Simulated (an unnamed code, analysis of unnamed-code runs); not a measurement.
**Zn_S in Al2ZnS4 (Fd-3m), charge −2**

Aim: the structure, spin and electronic states of Zn_S in Al2ZnS4 (Fd-3m) with charge −2. The model is a cell of 56 host atoms with 1 S taken out and 1 Zn put in.

Calculated with the unnamed code; plane-wave PAW DFT, PBEsol; relaxation and single points of a defect supercell at fixed charge in a uniform background.

## (1) Starting point

The cell holds 56 atoms: 16 Al, 9 Zn and 31 S. Its edges and angles: a = 9.974 Å, b = 9.974 Å, c = 9.974 Å, α = 90.0°, β = 90.0°, γ = 90.0°. It derives from Al2ZnS4 (space group Fd-3m). Nearest the centre at fractional (0.384, 0.616, 0.616): Zn26 at 0.00 Å, Zn18 at 2.32 Å, Al12 at 2.41 Å, Al1 at 2.41 Å, Al6 at 2.41 Å, S56 at 3.27 Å, S51 at 3.27 Å, S33 at 3.27 Å. The cell carries charge −2.

The host's dielectric constants go in as inputs: 6.54 for the electrons alone, 11.03 with the ions, from a response run on this crystal (DFPT, PBEsol) at that run's own cell.

The cell's shortest repeat is 10.0 Å.

## (2) Geometry, PBEsol

Random displacements of about 0.05 Å break the site symmetry at the start, so that the relaxation can reach a distorted minimum if there is one. Forces are taken at the zone centre alone. The cell holds 2 electrons more than the neutral one, with a uniform background that keeps it neutral on the whole.

Contents of qm2.relax_smeared/input.yaml:

```yaml
crystal:
  lattice:
    - [9.97351626, 0.0, 0.0]
    - [0.0, 9.97351626, 0.0]
    - [0.0, 0.0, 9.97351626]
  atoms:
    - { symbol: Al, position: [0.375, 0.375, 0.625] }
    - { symbol: Al, position: [0.375, 0.875, 0.125] }
    - { symbol: Al, position: [0.875, 0.375, 0.125] }
    - { symbol: Al, position: [0.875, 0.875, 0.625] }
    - { symbol: Al, position: [0.375, 0.125, 0.875] }
    - { symbol: Al, position: [0.375, 0.625, 0.375] }
    - { symbol: Al, position: [0.875, 0.125, 0.375] }
    - { symbol: Al, position: [0.875, 0.625, 0.875] }
    - { symbol: Al, position: [0.125, 0.125, 0.625] }
    - { symbol: Al, position: [0.125, 0.625, 0.125] }
    - { symbol: Al, position: [0.625, 0.125, 0.125] }
    - { symbol: Al, position: [0.625, 0.625, 0.625] }
    - { symbol: Al, position: [0.125, 0.375, 0.875] }
    - { symbol: Al, position: [0.125, 0.875, 0.375] }
    - { symbol: Al, position: [0.625, 0.375, 0.375] }
    - { symbol: Al, position: [0.625, 0.875, 0.875] }
    - { symbol: Zn, position: [0.25, 0.25, 0.25] }
    - { symbol: Zn, position: [0.25, 0.75, 0.75] }
    - { symbol: Zn, position: [0.75, 0.25, 0.75] }
    - { symbol: Zn, position: [0.75, 0.75, 0.25] }
    - { symbol: Zn, position: [0.0, 0.0, 0.0] }
    - { symbol: Zn, position: [0.0, 0.5, 0.5] }
    - { symbol: Zn, position: [0.5, 0.0, 0.5] }
    - { symbol: Zn, position: [0.5, 0.5, 0.0] }
    - { symbol: S, position: [0.38407402, 0.11592598, 0.11592598] }
    - { symbol: S, position: [0.38407402, 0.61592598, 0.61592598] }
    - { symbol: S, position: [0.88407402, 0.11592598, 0.61592598] }
    - { symbol: S, position: [0.88407402, 0.61592598, 0.11592598] }
    - { symbol: S, position: [0.36592598, 0.36592598, 0.86592598] }
    - { symbol: S, position: [0.36592598, 0.86592598, 0.36592598] }
    - { symbol: S, position: [0.86592598, 0.36592598, 0.36592598] }
    - { symbol: S, position: [0.86592598, 0.86592598, 0.86592598] }
    - { symbol: S, position: [0.38407402, 0.38407402, 0.38407402] }
    - { symbol: S, position: [0.38407402, 0.88407402, 0.88407402] }
    - { symbol: S, position: [0.88407402, 0.38407402, 0.88407402] }
    - { symbol: S, position: [0.88407402, 0.88407402, 0.38407402] }
    - { symbol: S, position: [0.36592598, 0.13407402, 0.63407402] }
    - { symbol: S, position: [0.36592598, 0.63407402, 0.13407402] }
    - { symbol: S, position: [0.86592598, 0.13407402, 0.13407402] }
    - { symbol: S, position: [0.86592598, 0.63407402, 0.63407402] }
    - { symbol: S, position: [0.13407402, 0.36592598, 0.63407402] }
    - { symbol: S, position: [0.13407402, 0.86592598, 0.13407402] }
    - { symbol: S, position: [0.63407402, 0.36592598, 0.13407402] }
    - { symbol: S, position: [0.63407402, 0.86592598, 0.63407402] }
    - { symbol: S, position: [0.13407402, 0.13407402, 0.86592598] }
    - { symbol: S, position: [0.13407402, 0.63407402, 0.36592598] }
    - { symbol: S, position: [0.63407402, 0.13407402, 0.36592598] }
    - { symbol: S, position: [0.63407402, 0.63407402, 0.86592598] }
    - { symbol: S, position: [0.11592598, 0.38407402, 0.11592598] }
    - { symbol: S, position: [0.11592598, 0.88407402, 0.61592598] }
    - { symbol: S, position: [0.61592598, 0.38407402, 0.61592598] }
    - { symbol: S, position: [0.61592598, 0.88407402, 0.11592598] }
    - { symbol: S, position: [0.11592598, 0.11592598, 0.38407402] }
    - { symbol: S, position: [0.11592598, 0.61592598, 0.88407402] }
    - { symbol: S, position: [0.61592598, 0.11592598, 0.88407402] }
    - { symbol: S, position: [0.61592598, 0.61592598, 0.38407402] }
  supercell: [1, 1, 1]
  defects: [{ substitution: { at: 25, symbol: Zn } }]
total_charge: -2
basis:
  ecutwfc: 420
  xc_grid: 2
hamiltonian:
  xc: pbesol
  pseudopotentials: { kind: paw, paw: { folder: soft_1 }, xc_functional: pbe }
kpoints:
  mp_grid: { grid: [1, 1, 1] }
scf:
  occupations: { method: fermi_dirac, width: 0.01 }
  max_iter: 100
output:
  forces: true
  charged_corrections: { epsilon: 6.54, static_epsilon: 11.03 }
relax:
  f_tol: 0.01
  max_steps: 80
  random_displacement: { amplitude: 0.05, seed: 7991 }
checkpoint:
  write: "../qm2.relax_smeared.run"
  compress: false
  write_wavefunctions: true
  write_every: 100000
```

The run is started by

```bash
> dft run input.yaml --threads 4 --pin off --max-ram 7536MiB --backend cpu --events-out ev --progress --plain --runs-dir out
```

Numbers of over 12 decimals in the logs are rounded to 6 here.

Output:

```text
[... repeated set-up lines and file paths are left out, and long positions are rounded to six places ...]
Engine: dft, aarch64-unknown-linux-gnu
Pseudopotentials: kind: paw
Pseudopotential: Al, paw, valence charge 3, recommended cutoff 420 eV (normal), soft_1/Al.paw
Pseudopotential: Zn, paw, valence charge 12, recommended cutoff 420 eV (normal), soft_1/Zn.paw
Pseudopotential: S, paw, valence charge 6, recommended cutoff 420 eV (normal), soft_1/S.paw
Functional definition: PBEsol
  exchange = pbesol_x
  correlation = pbesol_c
Crystal: 56 atoms, lattice volume = 992.076 Å³
Basis set: ecut = 420 eV, 19381 PW (Γ), exchange–correlation on 144×144×144 points (8 copies of the dense FFT grid, shifted against one another)
Bands: 228, of which v1, the nominal top of the filled ones, is band 172 counted from 1 (171 counted from 0)
Symmetry: 1 space group operations
k-points: 1
Non-local potential: Al, projectors of the file, l = 0: 2, l = 1: 2, l = 2: 1
Non-local potential: Zn, projectors of the file, l = 0: 2, l = 1: 2, l = 2: 3, l = 3: 1
Non-local potential: S, projectors of the file, l = 0: 2, l = 1: 2, l = 2: 1
PAW form: soft (Blöchl's): semilocal exchange-correlation on the pseudo side does not see the compensation charge
PAW frozen core: Al, regenerated for the run's functional, and the local potential with it (the file was generated under x = pbe(κ = 0.804, μ = 0.219515), c = pbe(β = 0.066725))
PAW frozen core: Zn, regenerated for the run's functional, and the local potential with it (the file was generated under x = pbe(κ = 0.804, μ = 0.219515), c = pbe(β = 0.066725))
PAW frozen core: S, regenerated for the run's functional, and the local potential with it (the file was generated under x = pbe(κ = 0.804, μ = 0.219515), c = pbe(β = 0.066725))
PAW one-centre angular grid: Al, 110 points (default); XC on 64 Gauss nodes
PAW one-centre angular grid: Zn, 590 points (default); XC on 64 Gauss nodes
PAW one-centre angular grid: S, 110 points (default); XC on 64 Gauss nodes
Initial density: superposition of atomic densities (chi_scale 0.1, normalization cell, long waves kept (reshape's long-wave potential 0.37 eV rms))
Initial wavefunctions: pseudopotential atomic-orbital guess
Functional: x = pbesol(κ = 0.804, μ = 0.123457), c = pbesol(β = 0.046)
SCF iter   1: F=—  HF=-65395.144216 eV  |F-HF|=—  |Δ(HF+E_count)|=         —  Δρ=4.10e-2  dr2=3.33e1  ethr=3.10e-3  ⟨swp⟩=10.0  Hψ=1325  notcnv=0  defer=41
preconditioner: auto → Resta (q_TF=auto, 2.287 Å⁻¹)  ε∞=5.1  [insulator: Δε(μ)=0.044 eV  Ē_g=10.819 eV  σ=0.010 eV  W_gap=0.80  n_scr=202 (ndim 8)  ℏωp=21.9 eV  f_vac=0.000  D(μ)=36.38/eV (n_scr^D=256)  ε∞_Penn≈5.1]
SCF iter   2: F=—  HF=-65389.138590 eV  |F-HF|=—  |Δ(HF+E_count)|=    6.01e0  Δρ=2.12e-2  dr2=6.96e0  ethr=3.10e-3  ⟨swp⟩=3.0  Hψ=522  notcnv=0  defer=50
SCF iter   3: F=—  HF=-65388.394864 eV  |F-HF|=—  |Δ(HF+E_count)|=   7.44e-1  Δρ=1.14e-2  dr2=3.50e0  ethr=2.02e-3  ⟨swp⟩=3.0  Hψ=378  notcnv=0  defer=50
SCF iter   4: F=—  HF=-65387.872837 eV  |F-HF|=—  |Δ(HF+E_count)|=   5.22e-1  Δρ=6.29e-3  dr2=7.02e-1  ethr=1.02e-3  ⟨swp⟩=3.0  Hψ=286  notcnv=0  defer=50
SCF iter   5: F=—  HF=-65387.876307 eV  |F-HF|=—  |Δ(HF+E_count)|=   3.47e-3  Δρ=4.96e-3  dr2=6.89e-1  ethr=2.04e-4  ⟨swp⟩=3.0  Hψ=376  notcnv=0  defer=50
SCF iter   6: F=—  HF=-65387.794817 eV  |F-HF|=—  |Δ(HF+E_count)|=   8.15e-2  Δρ=2.42e-3  dr2=1.69e-1  ethr=2.00e-4  ⟨swp⟩=2.0  Hψ=285  notcnv=0  defer=50
SCF iter   7: F=—  HF=-65387.786588 eV  |F-HF|=—  |Δ(HF+E_count)|=   8.23e-3  Δρ=1.24e-3  dr2=4.05e-2  ethr=4.91e-5  ⟨swp⟩=3.0  Hψ=186  notcnv=0  defer=50
SCF iter   8: F=—  HF=-65387.784614 eV  |F-HF|=—  |Δ(HF+E_count)|=   1.97e-3  Δρ=4.79e-4  dr2=5.82e-3  ethr=1.18e-5  ⟨swp⟩=2.0  Hψ=181  notcnv=0  defer=50
SCF iter   9: F=—  HF=-65387.784399 eV  |F-HF|=—  |Δ(HF+E_count)|=   2.15e-4  Δρ=2.68e-4  dr2=1.86e-3  ethr=1.69e-6  ⟨swp⟩=2.0  Hψ=181  notcnv=0  defer=50
SCF iter  10: F=—  HF=-65387.785413 eV  |F-HF|=—  |Δ(HF+E_count)|=   1.01e-3  Δρ=8.90e-5  dr2=1.71e-4  ethr=5.41e-7  ⟨swp⟩=2.0  Hψ=229  notcnv=0  defer=50
SCF iter  11: F=—  HF=-65387.785396 eV  |F-HF|=—  |Δ(HF+E_count)|=   1.71e-5  Δρ=2.22e-5  dr2=7.44e-6  ethr=4.96e-8  ⟨swp⟩=2.0  Hψ=319  notcnv=0  defer=50
SCF iter  12: F=-65387.785396 eV  HF=-65387.785396 eV  |F-HF|=5.04e-7  |Δ(HF+E_count)|=   4.38e-7  Δρ=8.97e-6  dr2=1.38e-6  ethr=7.27e-10  ⟨swp⟩=5.0  Hψ=731  notcnv=0
SCF 1 converged in 12 iterations: F = -65387.785396 eV  dr2 = 1.38e-6
  greatest PAW one-centre occupation: 0.984 electrons in one spin orbital (limit 2), on the Zn atom at site 20 (counted from 0), in its partial waves of l = 2
relax step   1: F+E_penalty+E_count = -65387.78539559 eV  Δ(F+E_penalty+E_count) = +0.000e0 eV  max|allowed force component| = 1.475e0 eV/Å  Δτ_max = 0.0000 Å  (12 SCF iters, dr2 threshold 2.50e-6 eV, accepted)
[... the SCF cycles and remarks between the steps are left out from here to the last step ...]
relax step   2: F+E_penalty+E_count = -65388.62191688 eV  Δ(F+E_penalty+E_count) = -8.365e-1 eV  max|allowed force component| = 7.507e-1 eV/Å  Δτ_max = 0.1243 Å  (6 SCF iters, dr2 threshold 1.00e-4 eV, accepted)
relax step   3: F+E_penalty+E_count = -65388.92576762 eV  Δ(F+E_penalty+E_count) = -3.039e-1 eV  max|allowed force component| = 2.232e-1 eV/Å  Δτ_max = 0.1403 Å  (6 SCF iters, dr2 threshold 3.52e-5 eV, accepted)
relax step   4: F+E_penalty+E_count = -65388.68276779 eV  Δ(F+E_penalty+E_count) = +2.430e-1 eV  max|allowed force component| = 5.080e-1 eV/Å  Δτ_max = 0.2000 Å  (8 SCF iters, dr2 threshold 4.40e-6 eV, rejected (line search))
relax step   5: F+E_penalty+E_count = -65388.97701448 eV  Δ(F+E_penalty+E_count) = -5.125e-2 eV  max|allowed force component| = 4.305e-2 eV/Å  Δτ_max = 0.0498 Å  (9 SCF iters, accepted)
relax step   6: F+E_penalty+E_count = -65388.98085980 eV  Δ(F+E_penalty+E_count) = -3.845e-3 eV  max|allowed force component| = 4.721e-2 eV/Å  Δτ_max = 0.0187 Å  (7 SCF iters, dr2 threshold 1.16e-7 eV, accepted)
relax step   7: F+E_penalty+E_count = -65388.98534135 eV  Δ(F+E_penalty+E_count) = -4.482e-3 eV  max|allowed force component| = 3.396e-2 eV/Å  Δτ_max = 0.0357 Å  (8 SCF iters, dr2 threshold 1.39e-7 eV, accepted)
relax step   8: F+E_penalty+E_count = -65388.99107762 eV  Δ(F+E_penalty+E_count) = -5.736e-3 eV  max|allowed force component| = 8.216e-2 eV/Å  Δτ_max = 0.0704 Å  (8 SCF iters, dr2 threshold 5.97e-7 eV, accepted)
relax step   9: F+E_penalty+E_count = -65388.99912321 eV  Δ(F+E_penalty+E_count) = -8.046e-3 eV  max|allowed force component| = 1.228e-1 eV/Å  Δτ_max = 0.0743 Å  (7 SCF iters, dr2 threshold 3.49e-6 eV, accepted)
relax step  10: F+E_penalty+E_count = -65389.00366699 eV  Δ(F+E_penalty+E_count) = -4.544e-3 eV  max|allowed force component| = 1.644e-1 eV/Å  Δτ_max = 0.1657 Å  (7 SCF iters, dr2 threshold 1.51e-5 eV, accepted)
relax step  11: F+E_penalty+E_count = -65389.02240840 eV  Δ(F+E_penalty+E_count) = -1.874e-2 eV  max|allowed force component| = 9.880e-2 eV/Å  Δτ_max = 0.0682 Å  (5 SCF iters, dr2 threshold 2.70e-5 eV, accepted)
relax step  12: F+E_penalty+E_count = -65389.03689495 eV  Δ(F+E_penalty+E_count) = -1.449e-2 eV  max|allowed force component| = 5.295e-2 eV/Å  Δτ_max = 0.0342 Å  (6 SCF iters, dr2 threshold 3.53e-6 eV, accepted)
relax step  13: F+E_penalty+E_count = -65389.03265886 eV  Δ(F+E_penalty+E_count) = +4.236e-3 eV  max|allowed force component| = 1.127e-1 eV/Å  Δτ_max = 0.0852 Å  (8 SCF iters, dr2 threshold 8.06e-7 eV, rejected (line search))
relax step  14: F+E_penalty+E_count = -65389.04521729 eV  Δ(F+E_penalty+E_count) = -8.322e-3 eV  max|allowed force component| = 3.379e-2 eV/Å  Δτ_max = 0.0341 Å  (9 SCF iters, accepted)
relax step  15: F+E_penalty+E_count = -65389.04415091 eV  Δ(F+E_penalty+E_count) = +1.066e-3 eV  max|allowed force component| = 5.915e-2 eV/Å  Δτ_max = 0.0339 Å  (8 SCF iters, dr2 threshold 3.28e-7 eV, rejected (line search))
relax step  16: F+E_penalty+E_count = -65389.04690351 eV  Δ(F+E_penalty+E_count) = -1.686e-3 eV  max|allowed force component| = 2.138e-2 eV/Å  Δτ_max = 0.0170 Å  (8 SCF iters, accepted)
relax step  17: F+E_penalty+E_count = -65389.04753718 eV  Δ(F+E_penalty+E_count) = -6.337e-4 eV  max|allowed force component| = 1.545e-2 eV/Å  Δτ_max = 0.0105 Å  (6 SCF iters, dr2 threshold 1.83e-7 eV, accepted)
relax step  18: F+E_penalty+E_count = -65389.04826853 eV  Δ(F+E_penalty+E_count) = -7.314e-4 eV  max|allowed force component| = 3.260e-2 eV/Å  Δτ_max = 0.0617 Å  (8 SCF iters, accepted)
relax step  19: F+E_penalty+E_count = -65389.04977183 eV  Δ(F+E_penalty+E_count) = -1.503e-3 eV  max|allowed force component| = 2.328e-2 eV/Å  Δτ_max = 0.0239 Å  (6 SCF iters, dr2 threshold 5.55e-7 eV, accepted)
relax step  20: F+E_penalty+E_count = -65389.05166576 eV  Δ(F+E_penalty+E_count) = -1.894e-3 eV  max|allowed force component| = 3.581e-2 eV/Å  Δτ_max = 0.1120 Å  (8 SCF iters, dr2 threshold 2.76e-7 eV, accepted)
relax step  21: F+E_penalty+E_count = -65389.05259414 eV  Δ(F+E_penalty+E_count) = -9.284e-4 eV  max|allowed force component| = 2.851e-2 eV/Å  Δτ_max = 0.0175 Å  (6 SCF iters, dr2 threshold 6.54e-7 eV, accepted)
relax step  22: F+E_penalty+E_count = -65389.05344536 eV  Δ(F+E_penalty+E_count) = -8.512e-4 eV  max|allowed force component| = 1.560e-2 eV/Å  Δτ_max = 0.0287 Å  (6 SCF iters, dr2 threshold 5.15e-7 eV, accepted)
relax step  23: F+E_penalty+E_count = -65389.05384017 eV  Δ(F+E_penalty+E_count) = -3.948e-4 eV  max|allowed force component| = 1.727e-2 eV/Å  Δτ_max = 0.0464 Å  (8 SCF iters, accepted)
SCF iter   1: F=—  HF=-65389.053197 eV  |F-HF|=—  |Δ(HF+E_count)|=         —  Δρ=1.75e-4  dr2=3.38e-4  ethr=3.64e-6  ⟨swp⟩=6.0  Hψ=650  notcnv=0  defer=50
SCF iter   2: F=—  HF=-65389.053143 eV  |F-HF|=—  |Δ(HF+E_count)|=   5.48e-5  Δρ=9.24e-5  dr2=6.95e-5  ethr=9.83e-8  ⟨swp⟩=2.0  Hψ=363  notcnv=0  defer=50
SCF iter   3: F=—  HF=-65389.054069 eV  |F-HF|=—  |Δ(HF+E_count)|=   9.26e-4  Δρ=2.93e-5  dr2=5.89e-6  ethr=2.02e-8  ⟨swp⟩=3.0  Hψ=316  notcnv=0  defer=50
SCF iter   4: F=—  HF=-65389.054068 eV  |F-HF|=—  |Δ(HF+E_count)|=   1.23e-6  Δρ=1.63e-5  dr2=1.54e-6  ethr=1.71e-9  ⟨swp⟩=2.0  Hψ=318  notcnv=0  defer=50
SCF iter   5: F=—  HF=-65389.054067 eV  |F-HF|=—  |Δ(HF+E_count)|=   3.74e-7  Δρ=4.10e-6  dr2=1.91e-7  ethr=4.49e-10  ⟨swp⟩=2.0  Hψ=305  notcnv=0  defer=50
SCF iter   6: F=-65389.054067 eV  HF=-65389.054067 eV  |F-HF|=4.52e-9  |Δ(HF+E_count)|=   2.18e-9  Δρ=1.36e-6  dr2=1.99e-8  ethr=2.91e-11  ⟨swp⟩=4.0  Hψ=717  notcnv=0
SCF 24 converged in 6 iterations: F = -65389.054067 eV  dr2 = 1.99e-8
relax step  24: F+E_penalty+E_count = -65389.05406720 eV  Δ(F+E_penalty+E_count) = -2.270e-4 eV  max|allowed force component| = 6.435e-3 eV/Å  Δτ_max = 0.0099 Å  (6 SCF iters, accepted)
NSCF: frozen V_eff on 1 k-points
the band table was solved once a step of the walk had ended and its energy, with any forces and stress, was formed, with the checks that follow a solve (1110 applications of the Hamiltonian). They found nothing against the state; [...]
SCF converged after 6 iterations
Free energy (F): -65389.054067 eV
Harris-Foulkes:  -65389.054067 eV  (|F-HF|=4.52e-9)
Internal energy: -65389.053959 eV  (E = F + TS)
E sigma→0 (E₀):  -65389.054013 eV
Entropy (-TS):   -0.000108 eV (-0.002 meV/atom)
Fermi energy:    8.523782 eV
--- Per-component energies (eV) ---
  E_band       = 340.378232
  E_kinetic    = 5074.790693
  E_local      = -24442.298750  (includes V_loc(G=0)·N_el)
  E_nonlocal   = 8609.475081
  E_hartree    = 9393.657776
  E_xc         = -4081.347775
  E_vxc        = -3564.242169  (∫ρ·V_xc dr)
  E_paw        = -42402.975351  (= ΣΔE_a)
  E_vpaw       = -4124.660315  (= ΣTr[D̂ρ^β])
  E_aug_tail   = -0.002286  (compensation charges beyond the density's cutoff)
  E_ewald      = -17549.756206
  E_core_change = 9.402858  (= ΣΔE_core)
  E_smearing   = -0.000108  (= −TS)
  E_closure    = 0.000000  (closes the sum)
  E_deformation_potential = -26.768232  (in the stress; not in F)
  Σ components = -65389.054067   (vs F -65389.054067, Δ=0.00e0)
--- Forces (eV/Å), atoms counted from 1 ---
  atom   1  Al    -0.00214532     0.00427979     0.00042375
  atom   2  Al    -0.00054507     0.00228896     0.00044102
  [... 3 atoms left out ...]
  atom   6  Al    -0.00394489    -0.00093445     0.00010478
  [... 5 atoms left out ...]
  atom  12  Al     0.00065899     0.00005264    -0.00243953
  [... 5 atoms left out ...]
  atom  18  Zn     0.00282879    -0.00471088    -0.00382015
  [... 7 atoms left out ...]
  atom  26  Zn    -0.00556404     0.00093142     0.00328099
  [... 6 atoms left out ...]
  atom  33  S     -0.00122263    -0.00298688     0.00061384
  [... 10 atoms left out ...]
  atom  44  S      0.00304605    -0.00189778    -0.00265765
  [... 3 atoms left out ...]
  atom  48  S     -0.00090336    -0.00003909     0.00256268
  [... 2 atoms left out ...]
  atom  51  S      0.00323134     0.00004549     0.00081884
  [... 4 atoms left out ...]
  atom  56  S      0.00361897     0.00283566     0.00293614
  max |Σ_I F_I| component: 2.58e-5 eV/Å
--- Charged-cell corrections in eV (Makov–Payne, q = -2.000 e, ε = 11.030) ---
  F (periodic)     = -65389.054067  (uncorrected; the corrections below are reported, never added to it)
  E_corr1          = +0.742785  (monopole, q²α_M/2εL)
  F Makov-Payne    = -65388.311283  (F + E_corr1; no measured alignment; for a localised charge, not one spread in a band: unchecked)
  no potential alignment in this run, which stands beside a crystal: run the host's input off dft write-host-input, and read the two finished runs by dft place-levels (neither reads a slab, a wire or a sheet, whose cell leaves a vacuum)
--- Band table (eV) ---
  k-point 0: bands = ["-7.6904", "-6.9519", "-6.9319", "-6.9034", [... 220 left out ...] "13.4746", "13.4831", "13.5244", "13.5880"]
--- Relaxed structure (24 steps of the walk, 21 accepted, 0 SCFs on fresh bases) ---
  F+E_penalty+E_count = -65389.05406720 eV   max|allowed force component| = 6.435e-3 eV/Å
  atoms:
    - { symbol: Al, position: [0.378245, 0.350296, 0.621035] }
    - { symbol: Al, position: [0.374087, 0.878771, 0.134733] }
    [... 3 atoms left out ...]
    - { symbol: Al, position: [0.391509, 0.615720, 0.365284] }
    [... 5 atoms left out ...]
    - { symbol: Al, position: [0.634221, 0.614848, 0.607363] }
    [... 5 atoms left out ...]
    - { symbol: Zn, position: [0.230494, 0.777984, 0.768663] }
    [... 7 atoms left out ...]
    - { symbol: Zn, position: [0.382437, 0.678929, 0.619144] }
    [... 6 atoms left out ...]
    - { symbol: S, position: [0.389570, 0.378871, 0.388158] }
    [... 10 atoms left out ...]
    - { symbol: S, position: [0.624771, 0.861651, 0.634354] }
    [... 3 atoms left out ...]
    - { symbol: S, position: [0.628980, 0.631053, 0.855064] }
    [... 2 atoms left out ...]
    - { symbol: S, position: [0.611142, 0.377878, 0.609293] }
    [... 4 atoms left out ...]
    - { symbol: S, position: [0.628622, 0.609602, 0.369875] }
```

Run time: 2.1 min. Hardware: 4 threads of Arm Neoverse V1, shared host; peak memory 1.1 GiB; 7.8 min of CPU time.

The steps of the relaxation (22 of 24):

```tsv
step	energy less that of the first step (eV)	largest force component (eV/Å)
1	0.0000	1.4745
2	-0.8365	0.7507
3	-1.1404	0.2232
4	-0.8974	0.5080
5	-1.1916	0.0430
6	-1.1955	0.0472
8	-1.2057	0.0822
9	-1.2137	0.1228
10	-1.2183	0.1644
11	-1.2370	0.0988
12	-1.2515	0.0530
13	-1.2473	0.1127
14	-1.2598	0.0338
15	-1.2588	0.0592
16	-1.2615	0.0214
17	-1.2621	0.0155
19	-1.2644	0.0233
20	-1.2663	0.0358
21	-1.2672	0.0285
22	-1.2680	0.0156
23	-1.2684	0.0173
24	-1.2687	0.0064
```

Relaxation steps 4, 13, 15 were tried and not accepted.

The atoms that moved most (Å, from the sites as typed, ahead of the random displacement, the mean shift of all atoms taken out):

```tsv
atom	dx	dy	dz	length
Zn26	-0.013	0.626	0.037	0.627
Zn18	-0.191	0.277	0.191	0.387
Al1	0.036	-0.249	-0.035	0.254
Al12	0.095	-0.104	-0.171	0.222
Al6	0.168	-0.095	-0.092	0.214
S56	0.130	-0.066	-0.137	0.200
S34	-0.029	0.038	0.180	0.186
S50	-0.180	0.033	0.027	0.185
```

The largest force component ends at 0.0064 eV/Å, within the tolerance of 0.01 eV/Å. The energy fell by 1.27 eV, counted from the randomly displaced start.

Neighbours of Zn26 at the end:

```tsv
atom	distance (Å)
Zn18	2.344
Al12	2.594
Al6	2.611
S44	3.031
S30	3.051
Al1	3.278
S48	3.437
S46	3.468
S34	3.506
S50	3.522
```

[end of part 1 of 2]

[Logs are printed without paths, hosts, clocks, repeated set-up lines and the standing remarks that a program may print on its own settings, such as how far it seeks lower states.]

[Hosts, paths, dates, database ids (printed as entryN), source tags and the programs' standing remarks are cut or masked in the printed files.]

[A defect's name tells the site on which it was built; relaxed atoms can leave that site.]

[For some hosts the program warned that the k-mesh of the response run may be too coarse for force constants and the static dielectric constant; such warnings are not shown here.]
